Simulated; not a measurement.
## Cost against accuracy in the optics of MoS2

How far do the settings move the optical read-outs of MoS2?

Method: DFT, PBE, plane-wave PAW, default files, scalar-relativistic, independent-particle optical response without local fields.

Most raw output is cut from this account.

### Step 1. The starting structure

The cell holds 3 atoms: 1 Mo and 2 S. Its edges and angles: a = 3.169 Å, b = 3.169 Å, c = 30.061 Å, α = 90.0°, β = 90.0°, γ = 120.0°. It derives from MoS2. One layer cut from layered MoS2. Vacuum lies along c. The height across the vacuum is the one that the program set for its solve, not the one typed.

### Step 2. Relaxation

Spectra hang on bond lengths, so the cell is first brought to its minimum.

This step: DFT, PBE, plane-wave PAW, default files, scalar-relativistic, relaxation.

Input file input.yaml:

```yaml
crystal:
  lattice:
    - [3.169, 0.0, 0.0]
    - [-1.5845, 2.7444345, 0.0]
    - [0.0, 0.0, 19.130296]
  atoms:
    - { symbol: Mo, position: [0.0, 0.0, 0.5] }
    - { symbol: S, position: [0.66666667, 0.33333333, 0.41818485] }
    - { symbol: S, position: [0.66666667, 0.33333333, 0.58181515] }
  periodic: [true, true, false]
kpoints:
  mp_grid: { grid: [10, 10, 1] }
scf:
  occupations: { method: fermi_dirac, width: 0.05 }
hamiltonian:
  xc: pbe
  pseudopotentials: { kind: paw }
output:
  forces: true
  stress: true
relax:
  f_tol: 0.02
  max_steps: 50
  cell: {}
```

Launch:

```console
$ dft run input.yaml --threads 4 --pin off --max-ram 8192MiB --backend cpu --events-out ev --progress --plain --runs-dir out
```

Run time: 6.2 s. Hardware: 4 threads of Arm Neoverse V2, shared host; peak memory 0.49 GiB.

With the open boundary the program solves in a cell lengthened to 30.1 Å along the normal; volumes below are of that cell.

Step by step:

| step | energy less that of the first step (eV) | largest force component (eV/Å) | volume (Å³) |
| --- | --- | --- | --- |
| 1 | 0.0000 | 0.0516 | 261.44 |
| 2 | -0.0019 | 0.0496 | 264.80 |
| 3 | -0.0022 | 0.0263 | 264.04 |
| 4 | -0.0023 | 0.0003 | 264.04 |
| 5* | -0.0023 | 0.0003 | 264.04 |

Relaxation steps marked * repeat the geometry before them on a plane-wave basis chosen anew for their cell, so energy and pressure can jump there.

Forces are held to the 12 operations that the run works with; a distortion that breaks them can't arise in this run.

| cell as run | before | after | change |
| --- | --- | --- | --- |
| a (Å) | 3.169 | 3.185 | +0.5 % |
| b (Å) | 3.169 | 3.185 | +0.5 % |

The relaxed structure:

```xyz
3
Lattice="3.1847 0.0000 0.0000 -1.5924 2.7580 0.0000 0.0000 0.0000 30.0606" Properties=species:S:1:pos:R:3
Mo    0.0000    0.0000    9.5651
S     1.5924    0.9193    8.0025
S     1.5924    0.9193   11.1278
```

The relaxation ends with a largest force component of 3.0e-4 eV/Å.

### Step 3. Spectrum

With the density converged, the vertical transitions are summed over the zone.

This step: DFT, PBE, plane-wave PAW, default files, scalar-relativistic, independent-particle optical response without local fields.

Input file input.yaml:

```yaml
crystal:
  lattice:
    - [3.1847031989, 0.0, 0.0]
    - [-1.5923515995, 2.7580338738, 0.0]
    - [0.0, 0.0, 18.13]
  atoms:
    - { symbol: Mo, position: [0.0, 0.0, 0.5] }
    - { symbol: S, position: [0.6666666667, 0.3333333333, 0.4138068127] }
    - { symbol: S, position: [0.6666666667, 0.3333333333, 0.5861931873] }
kpoints:
  mp_grid: { grid: [10, 10, 1] }
scf:
  occupations: { method: fixed }
hamiltonian:
  xc: pbe
  pseudopotentials: { kind: paw }
output:
  optics:
    e_range: [0, 20]
    de: 0.05
    sigma: 0.15
    nscf_kmesh: { grid: [18, 18, 1] }
    bands: { spectra_wanted_up_to: 20 }
```

Elapsed: 24 s, on 4 threads; peak memory 1 GiB.

Numbers from this step:

| Item | Value |
| --- | --- |
| static polarisability along x | 7.340 Å |
| onset (0.5 % absorbance, or the direct gap if higher) | 1.675 eV |
| strongest absorbance peak | 2.838 eV |
| peak absorbance | 27.34 % |
| least direct gap on the mesh | 1.675 eV |
| bands summed | 67 |
| spectra valid up to | 26.87 eV |
| program's estimate of the k-sum error in Im epsilon | 0.05 % |
| electrons in the f-sum | 20.55 |

The absorbance of the free sheet, E ∥ x or y has structure finer than the step of the table below, so its rows give means over 1 eV, whole bins alone (the curve runs from 0 to 20 eV). Peaks (eV: height): 2.9: 27.3, 4.3: 18.2, 6.2: 15.4, 10.8: 18.0.

Absorbance of the free sheet, E ∥ x or y against photon energy; means over each step:

| photon energy (eV) | absorbance of the free sheet, E ∥ x or y (%) |
| --- | --- |
| 1 | 0.00986 |
| 2 | 4.47 |
| 3 | 18.2 |
| 4 | 16.0 |
| 5 | 14.7 |
| 6 | 14.0 |
| 7 | 8.93 |
| 8 | 5.73 |
| 9 | 7.54 |
| 10 | 12.4 |
| 11 | 15.7 |
| 12 | 12.2 |
| 13 | 10.2 |
| 14 | 8.87 |
| 15 | 7.40 |
| 16 | 5.63 |
| 17 | 3.85 |
| 18 | 3.21 |
| 19 | 2.00 |

### Step 4. Biaxial strain, x -2.0 %, y -2.0 %

Deforming the cell changes overlaps and with them gaps and oscillator strengths.

Changes to input.yaml since step 3:

```diff
@@ -2,4 +2,4 @@
   lattice:
-    - [3.1847031989, 0.0, 0.0]
-    - [-1.5923515995, 2.7580338738, 0.0]
+    - [3.121009135, 0.0, 0.0]
+    - [-1.5605045675, 2.7028731963, 0.0]
     - [0.0, 0.0, 18.13]
```

Elapsed: 23 s, on 4 threads; peak memory 0.99 GiB; 89 s of CPU time.

Read-outs, printed or worked out from the files:

```
static polarisability along x                         : 7.094 Å
onset (0.5 % absorbance, or the direct gap if higher) : 1.877 eV
strongest absorbance peak                             : 2.849 eV
peak absorbance                                       : 26.31 %
least direct gap on the mesh                          : 1.877 eV
bands summed                                          : 65
spectra valid up to                                   : 27.06 eV
electrons in the f-sum                                : 20.56
```

The atoms keep their fractional positions in the strained cell; they aren't relaxed.

The absorbance of the free sheet has structure finer than the step of the table below, so its rows give means over 0.5 eV, whole bins alone (the curve runs from 0 to 20 eV). Peaks (eV: height): base run 2.85: 27.3, 4.35: 18.2, 6.25: 15.4, 10.75: 18.0; biaxial strain, x -2.0 %, y -2.0 % 2.85: 26.3, 3.75: 18.8, 4.45: 19.6, 10.85: 20.3, 12.30: 14.4.

The runs together. Absorbance of the free sheet against photon energy; means over each step:

```csv
photon energy (eV),base run (%),"biaxial strain, x -2.0 %, y -2.0 % (%)"
1.0,0,0
1.5,0.809,0.0563
2.0,4.52,3.48
2.5,13.4,9.67
3.0,20.0,22.2
3.5,14.8,16.1
4.0,15.2,16.1
4.5,16.6,18.0
5.0,15.3,15.5
5.5,12.8,13.8
6.0,14.8,14.2
6.5,11.3,13.9
7.0,8.87,11.0
7.5,8.79,7.98
8.0,4.90,8.03
8.5,4.48,4.93
9.0,8.08,7.59
9.5,9.25,9.14
10.0,11.8,10.8
10.5,17.0,16.7
11.0,16.1,18.8
11.5,12.4,13.6
12.0,12.8,12.0
12.5,11.0,12.1
13.0,10.2,9.41
13.5,9.79,9.99
14.0,8.96,10.2
14.5,7.75,7.60
15.0,7.77,7.34
15.5,6.53,7.54
16.0,5.66,6.22
16.5,4.54,4.94
17.0,3.74,4.09
17.5,3.75,3.73
18.0,3.18,3.50
18.5,2.58,3.04
19.0,1.89,2.52
19.5,1.66,1.73
```

The static polarisability goes from 7.34 to 7.09 Å, the least direct gap goes from 1.68 to 1.88 eV, the onset goes from 1.68 to 1.88 eV and the strongest peak goes from 2.84 to 2.85 eV, at about the same cost.

### Step 5. Sum at the mesh points, 17×17×1

Without k·p interpolation the sum runs over the mesh points alone, as most programs do it; it is cheaper and noisier.

input.yaml, the sections that differ from step 4:

```yaml
crystal:
  lattice:
    - [3.1847031989, 0.0, 0.0]
    - [-1.5923515995, 2.7580338738, 0.0]
    - [0.0, 0.0, 18.13]
  atoms:
    - { symbol: Mo, position: [0.0, 0.0, 0.5] }
    - { symbol: S, position: [0.6666666667, 0.3333333333, 0.4138068127] }
    - { symbol: S, position: [0.6666666667, 0.3333333333, 0.5861931873] }
output:
  optics:
    e_range: [0, 20]
    de: 0.05
    sigma: 0.15
    nscf_kmesh: { grid: [17, 17, 1] }
    kdotp_interpolation: "off"
    bands: { spectra_wanted_up_to: 20 }
# kpoints, scf, hamiltonian: as in step 4
```

Run time: 13 s. Hardware: 4 threads; peak memory 0.6 GiB.

Numbers from this step:

| Quantity | Value |
| --- | --- |
| static polarisability along x | 7.340 Å |
| least direct gap on the mesh | 1.758 eV |
| bands summed | 67 |
| spectra valid up to | 26.95 eV |
| electrons in the f-sum | 20.55 |

The sum runs over mesh points 0.13 Å⁻¹ apart with no interpolation, so peaks are partly noise of the mesh and static values carry its error.

The absorbance of the free sheet has structure finer than the step of the table below, so its rows give means over 0.5 eV, whole bins alone (the curve runs from 0 to 20 eV). Peaks (eV: height): base run 2.85: 27.3, 4.35: 18.2, 6.25: 15.4, 10.75: 18.0; sum at the mesh points, 17×17×1 2.85: 27.4, 3.60: 18.5, 4.15: 17.7, 5.15: 16.7, 6.00: 15.7, 10.50: 18.2, 12.15: 15.1.

The runs together. Absorbance of the free sheet against photon energy; means over each step:

| photon energy (eV) | base run (%) | sum at the mesh points, 17×17×1 (%) |
| --- | --- | --- |
| 1.0 | 0 | 0 |
| 1.5 | 0.809 | 0.889 |
| 2.0 | 4.52 | 4.63 |
| 2.5 | 13.4 | 13.2 |
| 3.0 | 20.0 | 20.0 |
| 3.5 | 14.8 | 15.0 |
| 4.0 | 15.2 | 15.1 |
| 4.5 | 16.6 | 16.6 |
| 5.0 | 15.3 | 14.9 |
| 5.5 | 12.8 | 13.0 |
| 6.0 | 14.8 | 14.7 |
| 6.5 | 11.3 | 11.2 |
| 7.0 | 8.87 | 8.86 |
| 7.5 | 8.79 | 8.77 |
| 8.0 | 4.90 | 4.90 |
| 8.5 | 4.48 | 4.53 |
| 9.0 | 8.08 | 8.16 |
| 9.5 | 9.25 | 9.20 |
| 10.0 | 11.8 | 11.6 |
| 10.5 | 17.0 | 17.0 |
| 11.0 | 16.1 | 16.3 |
| 11.5 | 12.4 | 12.3 |
| 12.0 | 12.8 | 12.9 |
| 12.5 | 11.0 | 10.6 |
| 13.0 | 10.2 | 10.4 |
| 13.5 | 9.79 | 9.90 |
| 14.0 | 8.96 | 8.61 |
| 14.5 | 7.75 | 8.10 |
| 15.0 | 7.77 | 7.57 |
| 15.5 | 6.53 | 6.64 |
| 16.0 | 5.66 | 5.58 |
| 16.5 | 4.54 | 4.54 |
| 17.0 | 3.74 | 3.76 |
| 17.5 | 3.75 | 3.83 |
| 18.0 | 3.18 | 3.09 |
| 18.5 | 2.58 | 2.57 |
| 19.0 | 1.89 | 1.92 |
| 19.5 | 1.66 | 1.57 |

The static polarisability stays at 7.34 Å and the least direct gap goes from 1.68 to 1.76 eV, in 53 % of the base run's time.

### Step 6. One more variant

In this try the input is made faulty on purpose, to show what that does.

input.yaml, the sections that differ from step 5:

```yaml
scf:
  occupations: { method: fixed }
  max_iter: 60
output:
  optics:
    e_range: [0, 20]
    de: 0.05
    sigma: 0.03
    nscf_kmesh: { grid: [6, 6, 1] }
    bands: { spectra_wanted_up_to: 20 }
    kdotp_interpolation: "off"
# crystal, kpoints, hamiltonian: as in step 5
```

Wall time 4.4 s (4 threads); peak memory 0.51 GiB; 15 s of CPU time.

The run finished. A setting was moved off its sound value on purpose, so it serves as a test and not as the result.

The fault put into the input: a coarse mesh summed at its points with narrow lines (output.optics.kdotp_interpolation = "off", output.optics.nscf_kmesh.grid = [6, 6, 1] and output.optics.sigma = 0.03).

The cure is to go back to the base run's input.

The static polarisability goes from 7.34 to 7.66 Å and the least direct gap stays at 1.68 eV, in 18 % of the base run's time. The lines are 0.03 eV wide here and 0.15 eV there, which moves peaks by itself.

The absorbance of the free sheet has structure finer than the step of the table below, so its rows give means over 0.5 eV, whole bins alone (the curve runs from 0 to 20 eV). Peaks (eV: height): sound run 2.85: 27.3, 4.35: 18.2, 6.25: 15.4, 10.75: 18.0; this run 2.70: 48.2, 3.70: 46.7, 5.05: 44.2, 7.60: 34.9, 9.20: 35.7, 10.05: 37.3, 10.80: 37.3.

The runs together. Absorbance of the free sheet against photon energy; means over each step:

| photon energy (eV) | sound run (%) | this run (%) |
| --- | --- | --- |
| 1.0 | 0 | 0 |
| 1.5 | 0.809 | 4.27 |
| 2.0 | 4.52 | 0.00586 |
| 2.5 | 13.4 | 10.5 |
| 3.0 | 20.0 | 14.9 |
| 3.5 | 14.8 | 16.0 |
| 4.0 | 15.2 | 4.11 |
| 4.5 | 16.6 | 13.1 |
| 5.0 | 15.3 | 16.3 |
| 5.5 | 12.8 | 8.94 |
| 6.0 | 14.8 | 13.7 |
| 6.5 | 11.3 | 9.31 |
| 7.0 | 8.87 | 5.82 |
| 7.5 | 8.79 | 9.56 |
| 8.0 | 4.90 | 3.96 |
| 8.5 | 4.48 | 2.89 |
| 9.0 | 8.08 | 9.19 |
| 9.5 | 9.25 | 5.17 |
| 10.0 | 11.8 | 10.7 |
| 10.5 | 17.0 | 10.6 |
| 11.0 | 16.1 | 19.3 |
| 11.5 | 12.4 | 6.27 |
| 12.0 | 12.8 | 11.6 |
| 12.5 | 11.0 | 11.7 |
| 13.0 | 10.2 | 9.32 |
| 13.5 | 9.79 | 10.3 |
| 14.0 | 8.96 | 9.04 |
| 14.5 | 7.75 | 7.88 |
| 15.0 | 7.77 | 7.62 |
| 15.5 | 6.53 | 5.42 |
| 16.0 | 5.66 | 5.82 |
| 16.5 | 4.54 | 3.89 |
| 17.0 | 3.74 | 4.28 |
| 17.5 | 3.75 | 2.59 |
| 18.0 | 3.18 | 3.04 |
| 18.5 | 2.58 | 3.57 |
| 19.0 | 1.89 | 1.86 |
| 19.5 | 1.66 | 1.41 |

### Step 7. Scissors of 1.5 eV

The gap is opened by hand; the transitions move up and the static response falls.

input.yaml, the sections that differ from step 6:

```yaml
scf:
  occupations: { method: fixed }
output:
  optics:
    e_range: [0, 20]
    de: 0.05
    sigma: 0.15
    scissors: 1.5
    nscf_kmesh: { grid: [18, 18, 1] }
    bands: { spectra_wanted_up_to: 20 }
# crystal, kpoints, hamiltonian: as in step 6
```

Wall time 23 s (4 threads); peak memory 0.97 GiB.

Numbers from this step:

* static polarisability along x: 5.195 Å
* onset (0.5 % absorbance, or the direct gap if higher): 3.175 eV
* strongest absorbance peak: 4.336 eV
* peak absorbance: 35.39 %
* least direct gap on the mesh: 3.175 eV
* bands summed: 61
* spectra valid up to: 26.51 eV
* electrons in the f-sum: 20.31

The absorbance of the free sheet has structure finer than the step of the table below, so its rows give means over 1 eV, whole bins alone (the curve runs from 0 to 20 eV). Peaks (eV: height): base run 2.9: 27.3, 4.3: 18.2, 6.2: 15.4, 10.8: 18.0; scissors of 1.5 eV 4.3: 35.3, 5.8: 22.8, 12.2: 19.9.

The runs together. Table of absorbance of the free sheet by photon energy; means over each step:

```
photon energy (eV)  base run (%)  scissors of 1.5 eV (%)
                 1       0.00986                       0
                 2          4.47                       0
                 3          18.2                    2.59
                 4          16.0                    19.7
                 5          14.7                    19.6
                 6          14.0                    20.1
                 7          8.93                    17.1
                 8          5.73                    14.1
                 9          7.54                    9.17
                10          12.4                    6.02
                11          15.7                    10.5
                12          12.2                    18.1
                13          10.2                    14.3
                14          8.87                    12.6
                15          7.40                    11.0
                16          5.63                    8.44
                17          3.85                    7.41
                18          3.21                    4.90
                19          2.00                    3.98
```

The static polarisability goes from 7.34 to 5.19 Å, the least direct gap goes from 1.68 to 3.18 eV, the onset goes from 1.68 to 3.18 eV and the strongest peak goes from 2.84 to 4.34 eV, at about the same cost.

### Step 8. Uniaxial strain, x -2.0 %

How does the response follow a deformation of the cell?

Changes to input.yaml since step 7:

```diff
@@ -2,4 +2,4 @@
   lattice:
-    - [3.1847031989, 0.0, 0.0]
-    - [-1.5923515995, 2.7580338738, 0.0]
+    - [3.121009135, 0.0, 0.0]
+    - [-1.5605045675, 2.7580338738, 0.0]
     - [0.0, 0.0, 18.13]
@@ -21,3 +21,2 @@
     sigma: 0.15
-    scissors: 1.5
     nscf_kmesh: { grid: [18, 18, 1] }
```

Run time: 51 s. Hardware: 4 threads; peak memory 1.4 GiB.

Read-outs, printed or worked out from the files:

```
static polarisability along x                         : 7.156 Å
onset (0.5 % absorbance, or the direct gap if higher) : 1.772 eV
strongest absorbance peak                             : 2.821 eV
peak absorbance                                       : 24.16 %
least direct gap on the mesh                          : 1.772 eV
bands summed                                          : 66
spectra valid up to                                   : 26.98 eV
electrons in the f-sum                                : 20.56
```

The atoms keep their fractional positions in the strained cell; they aren't relaxed.

The static polarisability goes from 7.34 to 7.16 Å, the least direct gap goes from 1.68 to 1.77 eV, the onset goes from 1.68 to 1.77 eV and the strongest peak goes from 2.84 to 2.82 eV, at 2.1 times the base run's time.

### Step 9. Cost and result

Missteps, static runs and runs along another axis are left out of this table.

Times are for 4 threads of Arm Neoverse V2, shared host. Results by setting:

| no. | run | least direct gap on the mesh (eV) | static polarisability along x (Å) | time | memory (GiB) |
| --- | --- | --- | --- | --- | --- |
| 1 | spectrum | 1.675 | 7.340 | 24 s | 1.0 |
| 2 | biaxial strain, x -2.0 %, y -2.0 % | 1.877 | 7.094 | 23 s | 0.99 |
| 3 | sum at the mesh points, 17×17×1 (k not converged) | 1.758 | 7.340 | 13 s | 0.60 |
| 4 | scissors of 1.5 eV | 3.175 | 5.195 | 23 s | 0.97 |
| 5 | uniaxial strain, x -2.0 % | 1.772 | 7.156 | 51 s | 1.4 |

### Step 10. Outcome

| Property | Result |
| --- | --- |
| static polarisability along x | 7.34 Å |
| onset (0.5 % absorbance, or the direct gap if higher) | 1.68 eV |
| strongest absorbance peak | 2.84 eV |
| peak absorbance | 27.3 % |

**Reading.** The static polarisability, missteps apart, moves most in “scissors of 1.5 eV” (-29 %), “biaxial strain, x -2.0 %, y -2.0 %” (-3 %) and “uniaxial strain, x -2.0 %” (-3 %). It changes by under 1 % in “sum at the mesh points, 17×17×1”. Lines 0.15 eV wide carry a tail of absorption under the direct gap, past the threshold already at 1.55 eV. Across the runs of step 9 the least direct gap on the mesh runs from 1.68 eV (spectrum) to 3.18 eV (scissors of 1.5 eV), while the wall time spans a factor of 3.9. Excitons and phonon-assisted transitions are missing, and so are local fields; PBE gaps are as a rule too small, which pulls the onset down and the polarisability up. In the base run ε includes the program's bounded estimate of what the bands above those summed add. In the base run the cell is 18.1 Å high, and the in-plane polarisability is (ε − 1) times that height over 4π; a run in another cell uses its own height.

[Logs are printed without paths, hosts, clocks, repeated set-up lines and the standing remarks that a program may print on its own settings, such as how far it seeks lower states.]

[Hosts, paths, dates, database ids (printed as entryN), source tags and the programs' standing remarks are cut or masked in the printed files.]
